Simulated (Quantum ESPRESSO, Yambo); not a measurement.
An input for Yambo 5.3.0 (SiC (P6_3mc)):

```
HF_and_locXC
gw0
dyson
ppa
em1d
rim_cut
RandQpts= 1000000
RandGvec= 1 RL
EXXRLvcs= 74 Ry
VXCRLvcs= 296 Ry
Chimod= "HARTREE"
% BndsRnXp
 1 | 203 |
%
NGsBlkXp= 12 Ry
% LongDrXp
 1 | 1 | 1 |
%
% GbndRnge
 1 | 203 |
%
DysSolver= "n"
ExtendOut
PPAPntXp= 27.21138 eV
% QPkrange
 1 | 6 | 7 | 24 |
%
GfnQPdb= "E < ./gw3_fix/ndb.QP"
```

```sh
OMP_NUM_THREADS=1 mpirun -n 4 yambo -F gw4.in -J gw4,gw1_W -C gw4 > gw4.log
```

The stored states that it reads are on a 3×3×2 mesh. Symmetry: P6_3mc, No. 186, hexagonal system. Conventional cell: a = 3.076 Å, b = 3.076 Å, c = 10.071 Å, α = 90.00°, β = 90.00°, γ = 120.00°. Si has 4 C at 1.88 to 1.89 Å nearest. Nearest to Si lie 4 C at 1.88 to 1.89 Å. Nearest to C lie 4 Si at 1.88 to 1.89 Å. Nearest to C lie 4 Si at 1.88 to 1.89 Å. Farther neighbours are not listed.

Q: How long will it take on 4 MPI ranks of Arm Neoverse V1, shared host, and how much memory?

It took 11 min; on shared hardware allow 5.6 min to 22 min. Peak host memory was 1.8 GiB.

The screening grows as filled bands × empty bands × pairs of k points, times the square of the screening basis for the matrix.

[Paths, hosts, dates, memory and timing lines, banners, echoed tables and standing remarks are left out of the program output.]

[Logs are printed without paths, hosts, clocks, repeated set-up lines and the standing remarks that a program may print on its own settings, such as how far it seeks lower states.]

[Runs of the session that timed out or met a known fault of the program may be left out.]

[Hosts, paths, dates, database ids (printed as entryN), source tags and the programs' standing remarks are cut or masked in the printed files.]

[This study's Quantum ESPRESSO runs used version 7.5.]
